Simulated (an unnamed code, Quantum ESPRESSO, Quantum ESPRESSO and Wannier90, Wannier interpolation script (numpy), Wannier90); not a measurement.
**Berry curvature and Hall response of FeCo**

Aim: the intrinsic anomalous Hall and Nernst conductivities of FeCo, and how far they are converged.

Method: PBE, plane waves, spinors with spin–orbit coupling; Wannier interpolation, in Quantum ESPRESSO and Wannier90.

### Step 1. Set-up

Symmetry: Pm-3m, No. 221, cubic system. Conventional cell: a = 2.857 Å, b = 2.857 Å, c = 2.857 Å, α = 90.00°, β = 90.00°, γ = 90.00°. Nearest to Fe lie 8 Co at 2.47 Å. Nearest to Co lie 8 Fe at 2.47 Å. Farther neighbours are not listed.

The cell is taken from the Crystallography Open Database. 

### Step 2. The state with spin–orbit coupling

Without spin–orbit coupling the anomalous Hall conductivity of a collinear magnet vanishes, so the run uses two-component states. It also sets the energy scale for the windows of the Wannier step. With the coupling on, the direction of the moments lowers the symmetry and decides which components may be finite.

Starting order: parallel moments, majority spin along (0.58, 0.58, 0.58).

The input, scf.in:

```
&control
  calculation = 'scf', prefix = 'w', outdir = './tmp', pseudo_dir = './pseudo'
/
&system
  ibrav = 0, nat = 2, ntyp = 2
  ecutwfc = 82
  occupations = 'smearing', smearing = 'fd', degauss = 0.003675
  nbnd = 55
  noncolin = .true., lspinorb = .true.
  starting_magnetization(1) = 0.262, angle1(1) = 54.7356, angle2(1) = 45.0000
  starting_magnetization(2) = 0.159, angle1(2) = 54.7356, angle2(2) = 45.0000
/
&electrons
  conv_thr = 1e-09, mixing_beta = 0.4, mixing_mode = 'plain', electron_maxstep = 100
/
CELL_PARAMETERS angstrom
 2.85700000 0.00000000 0.00000000
 0.00000000 2.85700000 0.00000000
 0.00000000 0.00000000 2.85700000
ATOMIC_SPECIES
 Fe 1.0 Fe.upf
 Co 1.0 Co.upf
ATOMIC_POSITIONS crystal
 Fe 0.50000000 0.50000000 0.50000000
 Co 0.00000000 0.00000000 0.00000000
K_POINTS automatic
 7 7 7 0 0 0
```

Launch:

```sh
$ OMP_NUM_THREADS=1 mpirun -n 4 pw.x -nk 4 -in scf.in > scf.out
```

The program printed:

```text
[excerpt: banner, timings and solver notes left out]
Program PWSCF v.7.5 starts
     bravais-lattice index     =            0
     lattice parameter (alat)  =       5.3989  a.u.
     unit-cell volume          =     157.3719 (a.u.)^3
     number of atoms/cell      =            2
     number of atomic types    =            2
     number of electrons       =        33.00
     number of Kohn-Sham states=           55
     kinetic-energy cutoff     =      82.0000  Ry
     charge density cutoff     =     328.0000  Ry
     scf convergence threshold =      1.0E-09
     mixing beta               =       0.4000
     number of iterations used =            8  plain     mixing
     Exchange-correlation= PBE
                           (   1   4   3   4   0   0   0)
     Noncollinear calculation with spin-orbit
     celldm(1)=   5.398948  celldm(2)=   0.000000  celldm(3)=   0.000000
     celldm(4)=   0.000000  celldm(5)=   0.000000  celldm(6)=   0.000000
     crystal axes: (cart. coord. in units of alat)
               a(1) = (   1.000000   0.000000   0.000000 )
               a(2) = (   0.000000   1.000000   0.000000 )
               a(3) = (   0.000000   0.000000   1.000000 )
     reciprocal axes: (cart. coord. in units 2 pi/alat)
               b(1) = (  1.000000  0.000000  0.000000 )
               b(2) = (  0.000000  1.000000  0.000000 )
               b(3) = (  0.000000  0.000000  1.000000 )
     PseudoPot. # 1 for Fe read from file:
     ./pseudo/Fe.upf
     Pseudo is Norm-conserving + core correction, Zval = 16.0
     Generated using ONCVPSP code by D. R. Hamann
     PseudoPot. # 2 for Co read from file:
     ./pseudo/Co.upf
     Pseudo is Norm-conserving + core correction, Zval = 17.0
     Generated using ONCVPSP code by D. R. Hamann
     atomic species   valence    mass     pseudopotential
     Fe               16.00     1.00000     Fe( 1.00)
     Co               17.00     1.00000     Co( 1.00)
     12 Sym. Ops., with inversion, found
   Cartesian axes
     site n.     atom                  positions (alat units)
         1        Fe     tau(   1) = (   0.5000000   0.5000000   0.5000000  )
         2        Co     tau(   2) = (   0.0000000   0.0000000   0.0000000  )
     number of k points=    44  Fermi-Dirac smearing, width (Ry)=  0.0037
                       cart. coord. in units 2pi/alat
        k(    1) = (   0.0000000   0.0000000   0.0000000), wk =   0.0029155
        k(    2) = (   0.0000000   0.0000000   0.1428571), wk =   0.0174927
[... cut ...]
    15.9150  15.9237  16.3370  16.3811  16.4012  16.4727  16.4928  16.5788
    19.0060  19.0389  19.5825  19.8921  20.7857  22.2024  22.3152  23.3922
    24.7684  25.9380  26.3587  27.2917  28.5777  29.2269  30.5593  31.1361
    31.3610  31.8689  33.3563  33.9002  46.5772  46.6353  47.6821
          k = 0.2857 0.4286-0.4286 (  1968 PWs)   bands (ev):
   -77.9391 -76.0248 -70.6022 -67.4555 -42.1674 -41.7075 -40.6801 -39.4721
   -39.0105 -38.6556 -37.4125 -36.9472 -36.2592 -33.8204 -33.3530 -32.9736
    13.5776  13.8804  14.1351  14.1983  15.0697  15.0887  15.1071  15.3117
    15.9095  15.9292  16.3367  16.3786  16.4073  16.4647  16.4982  16.5789
    19.0061  19.0378  19.5830  19.8920  20.7860  22.2024  22.3152  23.3920
    24.7684  25.9380  26.3587  27.2918  28.5777  29.2270  30.5602  31.1309
    31.3660  31.8682  33.3563  33.9002  46.5772  46.6355  47.6821
          k =-0.4286 0.4286 0.4286 (  1944 PWs)   bands (ev):
   -77.9381 -76.0238 -70.6006 -67.4538 -42.1696 -41.7096 -40.6824 -39.4744
   -39.0128 -38.6583 -37.4187 -36.9538 -36.2655 -33.8271 -33.3601 -32.9808
    13.9527  14.1281  14.1327  14.6056  14.6230  14.6416  15.5936  15.7745
    15.7832  15.9726  16.1862  16.1919  16.3928  16.3958  16.4397  16.4472
    19.0248  19.0262  19.9043  19.9056  22.7032  23.9458  24.6784  24.6951
    25.6726  25.6790  26.5940  27.3236  27.4730  27.4995  28.2868  28.3102
    28.7158  29.2836  30.3801  31.0287  51.3738  51.3818  51.4121
     the Fermi energy is    18.4146 ev
!    total energy              =    -556.69030471 Ry
     estimated scf accuracy    <          6.5E-10 Ry
     smearing contrib. (-TS)   =      -0.00072982 Ry
     internal energy E=F+TS    =    -556.68957489 Ry
     The total energy is F=E-TS. E is the sum of the following terms:
     one-electron contribution =    -238.00832697 Ry
     hartree contribution      =     140.18198806 Ry
     xc contribution           =     -91.64716655 Ry
     ewald contribution        =    -367.21606944 Ry
     total magnetization       =     2.63     2.63     2.63 Bohr mag/cell
     absolute magnetization    =     4.89 Bohr mag/cell
     convergence has been achieved in  12 iterations
     XML data file, charge density, pseudopotentials, collected wavefunctions
     Called by init_run:
     Called by electrons:
     Called by c_bands:
     Called by *egterg:
     Called by h_psi:
                                        0.00s GPU  (     455 calls)
     General routines
     Parallel routines
=------------------------------------------------------------------------------=
   JOB DONE.
=------------------------------------------------------------------------------=
=------------------------------------------------------------------------------=
   JOB DONE.
=------------------------------------------------------------------------------=
```

The job ended after 30 s (4 MPI ranks of Arm Neoverse V2, shared host).

This step gave:

```
Fermi energy           : 18.41 eV
magnetization          : 2.63, 2.63, 2.63 μB
absolute magnetization : 4.89 μB
```

Spin moment in the sphere by atom:

```csv
atom,x (μB),y (μB),z (μB),size
Fe1,1.66,1.66,1.66,2.87
Co2,1.05,1.05,1.05,1.82
```

The run ends ferromagnetic, in the typed pattern.

### Step 3. Reference path

A path that lies mostly off the mesh serves as the test of the interpolation.

The input, bands.in:

```
&control
  calculation = 'bands', prefix = 'w', outdir = './tmp', pseudo_dir = './pseudo', verbosity = 'low'
/
&system
  ibrav = 0, nat = 2, ntyp = 2
  ecutwfc = 82
  occupations = 'smearing', smearing = 'fd', degauss = 0.003675
  nbnd = 55
  noncolin = .true., lspinorb = .true.
  starting_magnetization(1) = 0.262, angle1(1) = 54.7356, angle2(1) = 45.0000
  starting_magnetization(2) = 0.159, angle1(2) = 54.7356, angle2(2) = 45.0000
/
&electrons
  conv_thr = 1e-09, mixing_beta = 0.4, mixing_mode = 'plain', electron_maxstep = 100, diago_full_acc = .true.
/
CELL_PARAMETERS angstrom
 2.85700000 0.00000000 0.00000000
 0.00000000 2.85700000 0.00000000
 0.00000000 0.00000000 2.85700000
ATOMIC_SPECIES
 Fe 1.0 Fe.upf
 Co 1.0 Co.upf
ATOMIC_POSITIONS crystal
 Fe 0.50000000 0.50000000 0.50000000
 Co 0.00000000 0.00000000 0.00000000
K_POINTS crystal_b
6
 0.00000000 0.00000000 0.00000000 10
 0.00000000 0.50000000 0.00000000 10
 0.50000000 0.50000000 0.00000000 10
 0.00000000 0.00000000 0.00000000 10
 0.50000000 0.50000000 0.50000000 10
 0.00000000 0.50000000 0.00000000 10
```

Launch:

```sh
$ OMP_NUM_THREADS=1 mpirun -n 4 pw.x -nk 4 -in bands.in > bands.out
```

The program printed:

```text
[excerpt: banner, timings and solver notes left out]
[banner, memory and clock lines left out]
     bravais-lattice index     =            0
     lattice parameter (alat)  =       5.3989  a.u.
     unit-cell volume          =     157.3719 (a.u.)^3
     number of atoms/cell      =            2
     number of atomic types    =            2
     number of electrons       =        33.00
     number of Kohn-Sham states=           55
     kinetic-energy cutoff     =      82.0000  Ry
     charge density cutoff     =     328.0000  Ry
     Exchange-correlation= PBE
[...]
-77.9428 -76.0289 -70.6094 -67.4636 -42.1529 -41.6922 -40.6626 -39.4547
   -38.9925 -38.6362 -37.3943 -36.9269 -36.2363 -33.7980 -33.3283 -32.9458
    12.9861  13.0793  13.4835  13.6359  14.4563  14.6426  15.3885  15.4255
    15.7304  15.7742  16.0918  16.3656  16.7429  17.2271  17.2951  17.2970
    17.4159  17.5482  18.0395  18.1332  18.1650  19.1316  19.5477  20.5073
    33.9947  34.0866  34.1477  34.2350  34.5755  34.6024  34.6661  34.7358
    34.8208  34.9487  34.9536  35.7497  36.7390  37.1087  37.2146
     XML data file, pseudopotentials, collected wavefunctions
                                        0.00s GPU  (     458 calls)
                                        0.00s GPU  (     458 calls)
```

Run time: 21 s. Hardware: 4 MPI ranks; 83 s of CPU time.

### Step 4. States on the Wannier mesh

This interface needs every point of a uniform mesh, without symmetry, and many empty states for the outer window.

The input, nscf.in:

```
&control
  calculation = 'nscf', prefix = 'w', outdir = './tmp', pseudo_dir = './pseudo', verbosity = 'low'
/
&system
  ibrav = 0, nat = 2, ntyp = 2
  ecutwfc = 82
  occupations = 'smearing', smearing = 'fd', degauss = 0.003675
  nbnd = 90
  noncolin = .true., lspinorb = .true.
  starting_magnetization(1) = 0.262, angle1(1) = 54.7356, angle2(1) = 45.0000
  starting_magnetization(2) = 0.159, angle1(2) = 54.7356, angle2(2) = 45.0000
  nosym = .true., noinv = .true.
/
&electrons
  conv_thr = 1e-09, mixing_beta = 0.4, mixing_mode = 'plain', electron_maxstep = 100, diago_full_acc = .true.
/
CELL_PARAMETERS angstrom
 2.85700000 0.00000000 0.00000000
 0.00000000 2.85700000 0.00000000
 0.00000000 0.00000000 2.85700000
ATOMIC_SPECIES
 Fe 1.0 Fe.upf
 Co 1.0 Co.upf
ATOMIC_POSITIONS crystal
 Fe 0.50000000 0.50000000 0.50000000
 Co 0.00000000 0.00000000 0.00000000
K_POINTS crystal
125
 0.0000000000 0.0000000000 0.0000000000 0.00800000
 0.0000000000 0.0000000000 0.2000000000 0.00800000
 0.0000000000 0.0000000000 0.4000000000 0.00800000
 ... (the rest of the uniform mesh)
```

Launch:

```sh
$ OMP_NUM_THREADS=1 mpirun -n 4 pw.x -nk 4 -in nscf.in > nscf.out
```

The program printed:

```text
[excerpt: banner, timings and solver notes left out]
[banner, memory and clock lines left out]
     bravais-lattice index     =            0
     lattice parameter (alat)  =       5.3989  a.u.
     unit-cell volume          =     157.3719 (a.u.)^3
     number of atoms/cell      =            2
     number of atomic types    =            2
     number of electrons       =        33.00
     number of Kohn-Sham states=           90
     kinetic-energy cutoff     =      82.0000  Ry
     charge density cutoff     =     328.0000  Ry
[...]
new r_m :   0.3572 (alat units)  1.9287 (a.u.) for type    2
     The potential is recalculated from file :
     ./tmp/w.save/charge-density
     Starting wfcs are   40 randomized atomic wfcs +   50 random wfcs
     Band Structure Calculation
     End of band structure calculation
     Number of k-points >= 100: set verbosity='high' to print the bands.
     the Fermi energy is    18.4035 ev
     (compare with:    18.4146 eV, computed in scf)
     XML data file, pseudopotentials, collected wavefunctions
                                        0.00s GPU  (    1162 calls)
                                        0.00s GPU  (    1162 calls)
```

Elapsed: 1.7 min, on 4 MPI ranks; 6.8 min of CPU time.

### Step 5. The interface to Wannier90

Overlaps between neighbouring points give spreads and the position operator; the spin matrices serve the spin current.

The input, pw2wan.in:

```
&inputpp
  outdir = './tmp', prefix = 'w', seedname = 'w'
  write_mmn = .true., write_amn = .true., write_spn = .true., spn_formatted = .true.
/
```

Launch:

```sh
$ OMP_NUM_THREADS=1 mpirun -n 4 pw2wannier90.x -in pw2wan.in > pw2wannier90.out
```

The program printed:

```text
[excerpt: banner, timings and solver notes left out]
[banner, memory and clock lines left out]
     Reading nscf_save data
     ./tmp/w.save/
     IMPORTANT: XC functional enforced from input :
     Exchange-correlation= PBE
                           (   1   4   3   4   0   0   0)
     Any further DFT definition will be discarded
     Please, verify this is what you really want
     Reading collected, re-writing distributed wavefunctions
      Spin CASE ( non-collinear )
  Wannier mode is: standalone
  -----------------
  *** Reading nnkp
  -----------------
[...]
0.500000    0.500000    0.500000  1  1  1    1.000000
[... cut ...]
  *** Compute  A projections
  Number of local k points =      125
  AMN calculated
  ---------------
  *** Compute  M
  ---------------
  Number of local k points =      125
  MMN calculated
  ------------------
  *** Compute  Spin
  ------------------
  Number of local k points =      125
  SPIN calculated
  *** Orbital terms are not computed
  *** SHC terms are not computed
  ----------------
  *** Write bands
  ----------------
  *** Plot info is not printed
  *** Parity info is not printed
  ------------
  *** Stop pp
  ------------
     Internal routines:
     Internal routines:
```

Run time: 29 s. Hardware: 4 MPI ranks.

### Step 6. Wannier90

The subspace is chosen for smoothness across the zone with the frozen states kept; with no localisation steps the functions are the projections of the trial orbitals on that subspace.

The input, w.win:

```
num_wann = 36
num_bands = 74
exclude_bands = 1-16
dis_win_max = 68.37
dis_froz_max = 21.41
dis_num_iter = 100
dis_conv_tol = 1e-7
dis_mix_ratio = 0.8
num_iter = 0
conv_tol = 1e-6
conv_window = 4
num_print_cycles = 50
guiding_centres = true
spinors = true
spn_formatted = true
write_u_matrices = true
begin projections
f=0.500000,0.500000,0.500000:s;p;d
f=0.000000,0.000000,0.000000:s;p;d
end projections
begin unit_cell_cart
ang
 2.85700000 0.00000000 0.00000000
 0.00000000 2.85700000 0.00000000
 0.00000000 0.00000000 2.85700000
end unit_cell_cart
begin atoms_frac
Fe 0.50000000 0.50000000 0.50000000
Co 0.00000000 0.00000000 0.00000000
end atoms_frac
mp_grid = 5 5 5
begin kpoints
 0.0000000000 0.0000000000 0.0000000000
 0.0000000000 0.0000000000 0.2000000000
 0.0000000000 0.0000000000 0.4000000000
 ... (the rest of the uniform mesh)
end kpoints
```

Launch:

```sh
$ OMP_NUM_THREADS=1 mpirun -n 4 wannier90.x w > wannier90.out
```

The program printed:

```text
[excerpt: banners, tables of k-points and intermediate centres left out]
                                    SYSTEM
                                    ------
                              Lattice Vectors (Ang)
                    a_1     2.857000   0.000000   0.000000
                    a_2     0.000000   2.857000   0.000000
                    a_3     0.000000   0.000000   2.857000
                   Unit Cell Volume:      23.32012  (Ang^3)
                        Reciprocal-Space Vectors (Ang^-1)
                    b_1     2.199225   0.000000   0.000000
                    b_2     0.000000   2.199225   0.000000
                    b_3     0.000000   0.000000   2.199225
 *----------------------------------------------------------------------------*
 |   Site       Fractional Coordinate          Cartesian Coordinate (Ang)     |
 +----------------------------------------------------------------------------+
 | fe   1   0.50000   0.50000   0.50000   |    1.42850   1.42850   1.42850    |
 | co   1   0.00000   0.00000   0.00000   |    0.00000   0.00000   0.00000    |
 *----------------------------------------------------------------------------*
                                ------------
                                K-POINT GRID
                                ------------
             Grid size =  5 x  5 x  5      Total points =  125
 *---------------------------------- MAIN ------------------------------------*
 |  Number of Wannier Functions               :                36             |
 |  Number of Objective Wannier Functions     :                36             |
 |  Number of input Bloch states              :                74             |
[... cut ...]
  WF centre and spread    4  (  1.428500,  1.428500,  1.428500 )     1.62125094
  WF centre and spread    5  (  1.428500,  1.428500,  1.428500 )     1.59664468
  WF centre and spread    6  (  1.428500,  1.428500,  1.428500 )     1.62123371
  WF centre and spread    7  (  1.428500,  1.428500,  1.428500 )     1.59664468
  WF centre and spread    8  (  1.428500,  1.428500,  1.428500 )     1.62123371
  WF centre and spread    9  (  1.428500,  1.428500,  1.428500 )     0.52353267
  WF centre and spread   10  (  1.428500,  1.428500,  1.428500 )     0.56128095
  WF centre and spread   11  (  1.428500,  1.428500,  1.428500 )     0.52427709
  WF centre and spread   12  (  1.428500,  1.428500,  1.428500 )     0.54717157
  WF centre and spread   13  (  1.428500,  1.428500,  1.428500 )     0.52427709
  WF centre and spread   14  (  1.428500,  1.428500,  1.428500 )     0.54717157
  WF centre and spread   15  (  1.428500,  1.428500,  1.428500 )     0.52352566
  WF centre and spread   16  (  1.428500,  1.428500,  1.428500 )     0.56128794
  WF centre and spread   17  (  1.428500,  1.428500,  1.428500 )     0.52427587
  WF centre and spread   18  (  1.428500,  1.428500,  1.428500 )     0.54717278
  WF centre and spread   19  (  0.000000,  0.000000, -0.000000 )     1.61138319
  WF centre and spread   20  (  0.000000,  0.000000, -0.000000 )     1.61989132
  WF centre and spread   21  (  0.000000, -0.000000,  0.000000 )     1.54799844
  WF centre and spread   22  ( -0.000000,  0.000000,  0.000000 )     1.56071721
  WF centre and spread   23  (  0.000000,  0.000000,  0.000000 )     1.54803731
  WF centre and spread   24  (  0.000000, -0.000000, -0.000000 )     1.56067837
  WF centre and spread   25  ( -0.000000, -0.000000, -0.000000 )     1.54803731
  WF centre and spread   26  ( -0.000000, -0.000000, -0.000000 )     1.56067837
  WF centre and spread   27  (  0.000000,  0.000000,  0.000000 )     0.49373140
  WF centre and spread   28  ( -0.000000, -0.000000,  0.000000 )     0.51726210
  WF centre and spread   29  (  0.000000,  0.000000, -0.000000 )     0.50770534
  WF centre and spread   30  (  0.000000, -0.000000, -0.000000 )     0.51868069
  WF centre and spread   31  ( -0.000000,  0.000000, -0.000000 )     0.50770534
  WF centre and spread   32  (  0.000000,  0.000000,  0.000000 )     0.51868069
  WF centre and spread   33  (  0.000000, -0.000000, -0.000000 )     0.49373278
  WF centre and spread   34  (  0.000000,  0.000000,  0.000000 )     0.51726072
  WF centre and spread   35  ( -0.000000,  0.000000, -0.000000 )     0.50770662
  WF centre and spread   36  ( -0.000000,  0.000000,  0.000000 )     0.51867941
  Sum of centres and spreads ( 25.713000, 25.713000, 25.713000 )    36.04904452
         Spreads (Ang^2)       Omega I      =    19.668076856
        ================       Omega D      =     0.000003084
                               Omega OD     =    16.380964576
    Final Spread (Ang^2)       Omega Total  =    36.049044517
 Writing checkpoint file w.chk... done
 *---------------------------------------------------------------------------*
 |                               PLOTTING                                    |
 *---------------------------------------------------------------------------*
 *===========================================================================*
 *===========================================================================*
 All done: wannier90 exiting
```

Numbers from this step:

* gauge-invariant spread: 19.67 Å²
* diagonal spread: 3.08e-6 Å²
* off-diagonal spread: 16.38 Å²
* total spread: 36.05 Å²

(Part 1 of 2 ends here.)

[Logs and program files are shortened in this print: banners, set-up blocks, solver, clock and traceback lines can be left out without a mark of their own.]

[Logs are printed without paths, hosts, clocks, repeated set-up lines and the standing remarks that a program may print on its own settings, such as how far it seeks lower states.]

[Hosts, paths, dates, database ids (printed as entryN), source tags and the programs' standing remarks are cut or masked in the printed files.]

[Where a cell is said to come from a database of computed structures, the database is the Materials Project.]

[Lattice constants of own cells that a recipe calls measured were typed without a cited source.]
